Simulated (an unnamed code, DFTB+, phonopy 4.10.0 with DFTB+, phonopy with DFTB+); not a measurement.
# WN2 (P-6m2): a ladder of cost for phonons, part 4 of 4

Aim: how near do cheap force models come to DFT for the phonons of WN2 (P-6m2)?

unnamed code; DFT LDA, scalar-relativistic, plane waves, PAW (first level; the others are named where they enter).

So far, highest frequency (cm⁻¹): step 6 (linear response in the unnamed code, LDA) 1126; step 9 (from forces to phonons, DFTB+ GFN1-xTB) 985; step 13 (force constants by phonopy, DFTB+ GFN1-xTB (own cell)) 957.

**15. Relaxing the cell, DFTB+ GFN2-xTB**

A level has its own equilibrium cell, which is sought here; levels that aren't relaxed below take the first one's cell. Extended tight binding keeps a minimal basis and fitted matrix elements, to save cost against DFT; its parameters were fitted to molecules.

This step: GFN2-xTB tight binding, periodic (DFTB+ 25.1).

File relax.py:

```python
import os
import numpy as np
from ase.io import read, write
from ase.units import Rydberg
from ase.calculators.dftb import Dftb
from ase.constraints import FixSymmetry
from ase.optimize import BFGS
from ase.filters import FrechetCellFilter

def calculator(label):
    return Dftb(label=label, directory=label, kpts={'size': (9, 9, 8), 'gamma': True}, Hamiltonian_='xTB', Hamiltonian_Method='GFN2-xTB', Hamiltonian_SCCTolerance=1e-8, Hamiltonian_MaxSCCIterations=200, Hamiltonian_Filling='Fermi { Temperature [K] = 300 }', Hamiltonian_Mixer='Broyden { MixingParameter = 0.1 }')

atoms = read('POSCAR')
atoms.set_constraint(FixSymmetry(atoms))
atoms.calc = calculator('relax')
opt = BFGS(FrechetCellFilter(atoms), trajectory='relax.traj')
if not opt.run(fmax=0.002, steps=60):
    raise RuntimeError('relaxation not converged')
print('cell', atoms.cell.cellpar().round(4), 'volume per atom', round(atoms.get_volume() / len(atoms), 4))
atoms.set_constraint()
if not os.environ.get('OMPI_COMM_WORLD_RANK', '0').strip('0'):
    write('POSCAR_relaxed', atoms, format='vasp', direct=True, parallel=False)
```

File POSCAR:

```
W  N 
 1.0000000000000000
     2.8777991873551230   -0.0000000000000000    0.0000000000000000
    -1.4388995936775615    2.4922472032397494    0.0000000000000000
     0.0000000000000000    0.0000000000000000    3.8673214058446055
 W   N  
   1   2
Direct
  0.6666666666666666  0.3333333333333333  0.5000000000000000
 -0.0000000000000000  0.0000000000000000  0.8195122291830317
 -0.0000000000000000 -0.0000000000000000  0.1804877708169683
```

On the command line:

```sh
$ OMP_NUM_THREADS=2 python relax.py
```

Log:

```text
Note: The following floating-point exceptions are signalling: IEEE_INVALID_FLAG IEEE_DIVIDE_BY_ZERO IEEE_OVERFLOW_FLAG IEEE_UNDERFLOW_FLAG IEEE_DENORMAL
ERROR STOP
      [clock times left out]
Step          Energy          fmax
BFGS:    0     -228.947742        4.062543
BFGS:    1     -229.302105        2.079491
ase.calculators.calculator.CalculationFailed: Calculator "dftb" failed with command "dftb+ > relax.out" failed in <dir> with error code 1
```

The run stopped without converging: “ase.calculators.calculator.CalculationFailed”.

The self-consistent cycle didn't settle within its iterations, so this level gives no phonons.

**16. Atoms to rest in the given cell, DFTB+ IPEA1-xTB**

The cell is kept, and the atoms are brought to rest at this level, so that the force constants belong to its own geometry. Extended tight binding keeps a minimal basis and fitted matrix elements, to save cost against DFT; its parameters were fitted to molecules.

This step: IPEA1-xTB tight binding, periodic (DFTB+ 25.1).

File relax.py:

```python
import os
import numpy as np
from ase.io import read, write
from ase.units import Rydberg
from ase.calculators.dftb import Dftb
from ase.constraints import FixSymmetry
from ase.optimize import BFGS

def calculator(label):
    return Dftb(label=label, directory=label, kpts={'size': (9, 9, 8), 'gamma': True}, Hamiltonian_='xTB', Hamiltonian_Method='IPEA1-xTB', Hamiltonian_SCCTolerance=1e-8, Hamiltonian_MaxSCCIterations=200, Hamiltonian_Filling='Fermi { Temperature [K] = 300 }', Hamiltonian_Mixer='Broyden { MixingParameter = 0.1 }')

atoms = read('POSCAR')
atoms.set_constraint(FixSymmetry(atoms))
atoms.calc = calculator('relax')
opt = BFGS(atoms, trajectory='relax.traj')
if not opt.run(fmax=0.002, steps=60):
    raise RuntimeError('relaxation not converged')
print('cell', atoms.cell.cellpar().round(4), 'volume per atom', round(atoms.get_volume() / len(atoms), 4))
atoms.set_constraint()
if not os.environ.get('OMPI_COMM_WORLD_RANK', '0').strip('0'):
    write('POSCAR_relaxed', atoms, format='vasp', direct=True, parallel=False)
```

POSCAR is that of step 15.

On the command line:

```sh
$ OMP_NUM_THREADS=2 python relax.py
```

Log:

```text
[clock times left out]
Step          Energy          fmax
BFGS:    0     -277.956209        3.630285
BFGS:    1     -278.154465        0.391102
BFGS:    2     -278.157116        0.065736
BFGS:    3     -278.157159        0.001694
cell [  2.8778   2.8778   3.8673  90.      90.     120.    ] volume per atom 9.2457
```

The steps of the relaxation:

```csv
step,energy less that of the first step (eV),largest force (eV/Å)
1,0.0000,3.6303
2,-0.1983,0.3911
3,-0.2009,0.0657
4,-0.2009,0.0017
```

The atoms that moved most (Å):

```csv
atom,dx,dy,dz,length
N2,0.000,0.000,-0.059,0.059
N3,0.000,0.000,0.059,0.059
```

Final coordinates:

```
W N
1.0
     2.87780    0.00000    0.00000
    -1.43890    2.49225    0.00000
     0.00000    0.00000    3.86732
W N
1 2
Direct
  0.66667 0.33333 0.50000
  0.00000 0.00000 0.80416
  0.00000 0.00000 0.19584
```

Numbers from this step:

| Property | Result |
| --- | --- |
| volume per atom | 9.246 Å³ |

The free energy falls by 67.0 meV an atom, and the optimiser's largest gradient ends at 0.002 eV/Å.

**17. Forces on displaced supercells, DFTB+ IPEA1-xTB**

File forces.py:

```python
import os
import numpy as np
from ase.io import read, write
from ase.units import Rydberg
from ase.calculators.dftb import Dftb
from glob import glob

def calculator(label):
    return Dftb(label=label, directory=label, kpts={'size': (3, 3, 3), 'gamma': True}, Hamiltonian_='xTB', Hamiltonian_Method='IPEA1-xTB', Hamiltonian_SCCTolerance=1e-8, Hamiltonian_MaxSCCIterations=200, Hamiltonian_Filling='Fermi { Temperature [K] = 300 }', Hamiltonian_Mixer='Broyden { MixingParameter = 0.1 }')

forces = []
for name in sorted(glob('POSCAR-*')):
    atoms = read(name, format='vasp')
    atoms.calc = calculator(name.replace('POSCAR', 'disp'))
    forces.append(atoms.get_forces())
    print(name, 'energy', round(atoms.get_potential_energy(), 6), 'eV  largest force', round(float(abs(forces[-1]).max()), 5), 'eV/A', flush=True)
np.save('forces.npy', np.array(forces))
```

File POSCAR:

```
W  N 
 1.0000000000000000
     2.8777991918070907    0.0000000000000000    0.0000000000000000
    -1.4388995959035453    2.4922472070952670    0.0000000000000000
     0.0000000000000000    0.0000000000000000    3.8673213999999998
 W   N  
   1   2
Direct
  0.6666666666666666  0.3333333333333333  0.5000000000000000
  0.0000000000000000  0.0000000000000000  0.8041558000000000
  0.0000000000000000  0.0000000000000000  0.1958442000000000
```

File displace.py:

```python
import phonopy
from phonopy.interface.calculator import read_crystal_structure, write_supercells_with_displacements
cell, info = read_crystal_structure('POSCAR', interface_mode='vasp')
ph = phonopy.Phonopy(cell, supercell_matrix=[3, 3, 3], primitive_matrix='P')
ph.generate_displacements(distance=0.03)
write_supercells_with_displacements('vasp', ph.supercell, ph.supercells_with_displacements)
ph.save('phonopy_disp.yaml')
print(len(ph.supercells_with_displacements), 'displaced supercells of', len(ph.supercell), 'atoms')
```

On the command line:

```sh
$ python displace.py
$ OMP_NUM_THREADS=2 python forces.py
```

Log:

```text
POSCAR-001 energy -7510.355758 eV  largest force 2.27633 eV/A
POSCAR-002 energy -7510.378118 eV  largest force 1.03246 eV/A
POSCAR-003 energy -7510.376736 eV  largest force 1.07291 eV/A
```

The largest force components lie between 1.0 and 2.3 eV/Å.

**18. From forces to phonons, DFTB+ IPEA1-xTB**

File phonons.py:

```python
import numpy as np
import phonopy

ph = phonopy.load('phonopy_disp.yaml', produce_fc=False, is_nac=False)
f = np.load('forces.npy')
ph.forces = f - f.mean(axis=1, keepdims=True)
ph.produce_force_constants()
ph.symmetrize_force_constants()
ph.run_mesh([3, 3, 3], is_gamma_center=True)
m = ph.get_mesh_dict()
for q, w, x in zip(m['qpoints'], m['weights'], m['frequencies']):
    print('q', np.round(q, 4), 'weight', w, 'THz', np.round(x, 3))
ph.run_mesh([15, 15, 15], is_gamma_center=True)
ph.run_thermal_properties(temperatures=[100, 300], cutoff_frequency=0.05)
for t, F, S, C in zip(*ph.thermal_properties.thermal_properties):
    print(f'T {t:.0f} K  F {F:.3f} kJ/mol  S {S:.3f} J/K/mol  Cv {C:.3f} J/K/mol')
```

On the command line:

```sh
$ python phonons.py
```

Log:

```text
<dir> DeprecationWarning: get_mesh_dict() is deprecated. Use the mesh property to access the Mesh result object; its qpoints, weights, frequencies, eigenvectors, and group_velocities attributes replace the dict keys.
  m = ph.get_mesh_dict()
q [0. 0. 0.] weight 1 THz [-0.     0.     0.    18.585 18.585 19.707 19.707 24.598 29.752]
q [0.3333 0.     0.    ] weight 6 THz [ 7.295 10.189 10.266 17.572 19.294 20.705 22.112 25.018 32.192]
q [0.3333 0.3333 0.    ] weight 2 THz [ 8.588  9.998 12.05  17.944 19.255 19.792 22.522 23.401 32.786]
q [0.     0.     0.3333] weight 2 THz [ 6.878  6.878 11.252 19.21  19.21  20.422 20.422 25.725 33.122]
q [0.3333 0.     0.3333] weight 12 THz [ 8.541  8.69  10.997 17.052 17.899 22.419 22.617 24.728 31.399]
q [0.3333 0.3333 0.3333] weight 4 THz [ 7.89   8.428 10.371 16.861 18.662 21.786 21.881 22.452 30.058]
T 100 K  F 32.424 kJ/mol  S 2.243 J/K/mol  Cv 6.975 J/K/mol
T 300 K  F 29.833 kJ/mol  S 25.637 J/K/mol  Cv 40.242 J/K/mol
```

Worked out from the results:

```yaml
mean_frequency: 603.3 cm⁻¹
debye_temperature_second_moment: 1213 K
logarithmic_mean_frequency: 545 cm⁻¹
highest_optical_zone_centre_mode_no_lo_to_term: 992.4 cm⁻¹
lowest_optical_zone_centre_mode: 619.9 cm⁻¹
lowest_mode_on_the_q_mesh_acoustic_ones_at_the_zone_centre_apart: 229.4 cm⁻¹
zero_point_energy_per_atom: 112.2 meV
heat_capacity_at_300_k: 13.41 J/(mol atoms K)
vibrational_entropy_at_300_k: 8.555 J/(mol atoms K)
```

No LO-TO term; unit eigenvectors of the mass-weighted matrix. Modes at Γ, with each element's share of the kinetic energy:

```csv
mode,frequency (cm⁻¹),W %,N %
1,0.0,87,13
2,0.0,87,13
3,0.0,87,13
4,619.9,0,100
5,619.9,0,100
6,657.3,13,87
7,657.3,13,87
8,820.5,13,87
9,992.4,0,100
```

Displacements in mode 5 (619.9 cm⁻¹), the largest set to 1:
```
W1   0.00  0.00  0.00
N2   1.00 -0.78  0.00
N3  -1.00  0.78  0.00
```

Displacements in mode 8 (820.5 cm⁻¹), the largest set to 1:
```
W1   0.00  0.00 -0.15
N2   0.00  0.00  1.00
N3   0.00  0.00  1.00
```

Frequencies (cm⁻¹) at each irreducible wavevector; negative means imaginary. Frequencies by wavevector:

```csv
q (fractions),star,mode 1,mode 2,mode 3,mode 4,mode 5,mode 6,mode 7,mode 8,mode 9
0 0 0,1,0,0,0,619.9,619.9,657.4,657.4,820.5,992.4
0.3333 0 0,6,243.3,339.9,342.4,586.1,643.6,690.6,737.6,834.5,1074
0.3333 0.3333 0,2,286.5,333.5,401.9,598.5,642.3,660.2,751.2,780.6,1094
0 0 0.3333,2,229.4,229.4,375.3,640.8,640.8,681.2,681.2,858.1,1105
0.3333 0 0.3333,12,284.9,289.9,366.8,568.8,597,747.8,754.4,824.8,1047
0.3333 0.3333 0.3333,4,263.2,281.1,345.9,562.4,622.5,726.7,729.9,748.9,1003
```

The top of the spectrum, reached at another wavevector, goes from 1126 cm⁻¹ in the first level to 1139 cm⁻¹ in the same cell, which was relaxed with LDA and not with IPEA1-xTB.

**19. The two compared: unnamed-code LDA and DFTB+ IPEA1-xTB**

Modes are paired by rank here, not by symmetry.

Worked out from the results:

- root-mean-square difference: 77.09 cm⁻¹
- largest difference: 151.3 cm⁻¹

The 12 of 51 modes that differ most. Frequencies side by side:

```csv
q (reciprocal lattice),mode,unnamed-code LDA (cm⁻¹),DFTB+ IPEA1-xTB (cm⁻¹)
0 0 0,9,1127,992.4
0 0 0.3333,1,105.9,229.4
0 0 0.3333,2,105.9,229.4
0 0 0.3333,3,231.8,375.3
0 0 0.3333,4,529.7,640.8
0 0 0.3333,5,529.7,640.8
0 0 0.3333,8,738.9,858.1
0 0.3333 0,2,188.6,339.9
0 0.3333 0,8,715.7,834.5
0 0.3333 0.3333,1,183.8,284.9
0 0.3333 0.3333,3,257.2,366.8
0.3333 0.3333 0,3,264.2,401.9
```

Differences on the mesh leave out the acoustic modes at Γ and count each listed wavevector once.

The largest difference on the solved modes is 151.3 cm⁻¹, 13 % of the first level's highest frequency, between 189 and 340 cm⁻¹ as paired by rank.

**20. The ladder**

Results are set side by side.

The reference's highest value is that of its solved modes. Ladder, by row:

```csv
level,volume (Å³/atom),highest (cm⁻¹),mean of the real modes (cm⁻¹),"deepest imaginary point, path included (cm⁻¹; 0: none)",zero-point energy (eV/cell),CPU time (s)
unnamed-code LDA,9.246,1126,540.1,0,0.3013,331.8
DFTB+ GFN1-xTB,9.246,984.7,574.6,0,0.3206,-
DFTB+ GFN1-xTB (own cell),9.011,956.6,603,0,0.3365,-
DFTB+ IPEA1-xTB,9.246,1139,603.3,0,0.3366,-
```

The highest mode spans 956.6 to 1139.2 cm⁻¹ over the rows.

**21. Outcome**

```
space group after relaxation                                                     : P-6m2
volume per atom                                                                  : 9.25 Å³
gap on the k-mesh                                                                : 1.26 eV
highest optical zone-centre mode (no LO-TO term) (first level)                   : 1127 cm⁻¹
lowest mode on the q mesh (acoustic ones at the zone centre apart) (first level) : 105.9 cm⁻¹
zero-point energy per atom (first level)                                         : 100.5 meV
heat capacity at 300 K (first level)                                             : 14.9 J/(mol atoms K)
highest frequency, unnamed-code LDA                                                    : 1126 cm⁻¹
highest frequency, DFTB+ GFN1-xTB                                                : 984.7 cm⁻¹
highest frequency, DFTB+ GFN1-xTB (own cell)                                     : 956.6 cm⁻¹
highest frequency, DFTB+ IPEA1-xTB                                               : 1139 cm⁻¹
```

In the first level's cell, DFTB+ IPEA1-xTB misses unnamed-code LDA by 6.8 %, and DFTB+ GFN1-xTB, the farthest, misses it by 8.5 % of its highest frequency (root mean square). Each in its own relaxed cell, DFTB+ GFN1-xTB misses unnamed-code LDA by 11 % of its highest frequency (root mean square). With unnamed-code LDA, WN2 is stable on the wavevectors solved, and its spectrum reaches 1126 cm⁻¹. The unnamed code's log warns that its response is not converged in the k mesh. Where modes are paired by rank, a crossing of modes can hide larger changes than these shares show. No phonons were obtained from DFTB+ GFN2-xTB. No LO-TO term was added to the displaced-cell results, so polar modes near Γ lack their splitting. Fitted and semiempirical models are trusted only near the systems that they were fitted to. These are harmonic frequencies at zero temperature: anharmonic shifts and linewidths and thermal expansion are left out. Spin-orbit coupling is left out, which can matter for the heavy elements here. The unnamed code's log warns that force constants on this k mesh are to be taken as unconverged. The q mesh stands for a supercell only 8.6 Å across, so branches between the solved wavevectors are rough. The structure comes from a database and need not be the phase that is stable at ambient conditions.

[Host names and launcher messages were left out of these logs when they were recorded.]

[Logs are printed without paths, hosts, clocks, repeated set-up lines and the standing remarks that a program may print on its own settings, such as how far it seeks lower states.]

[Hosts, paths, dates, database ids (printed as entryN), source tags and the programs' standing remarks are cut or masked in the printed files.]
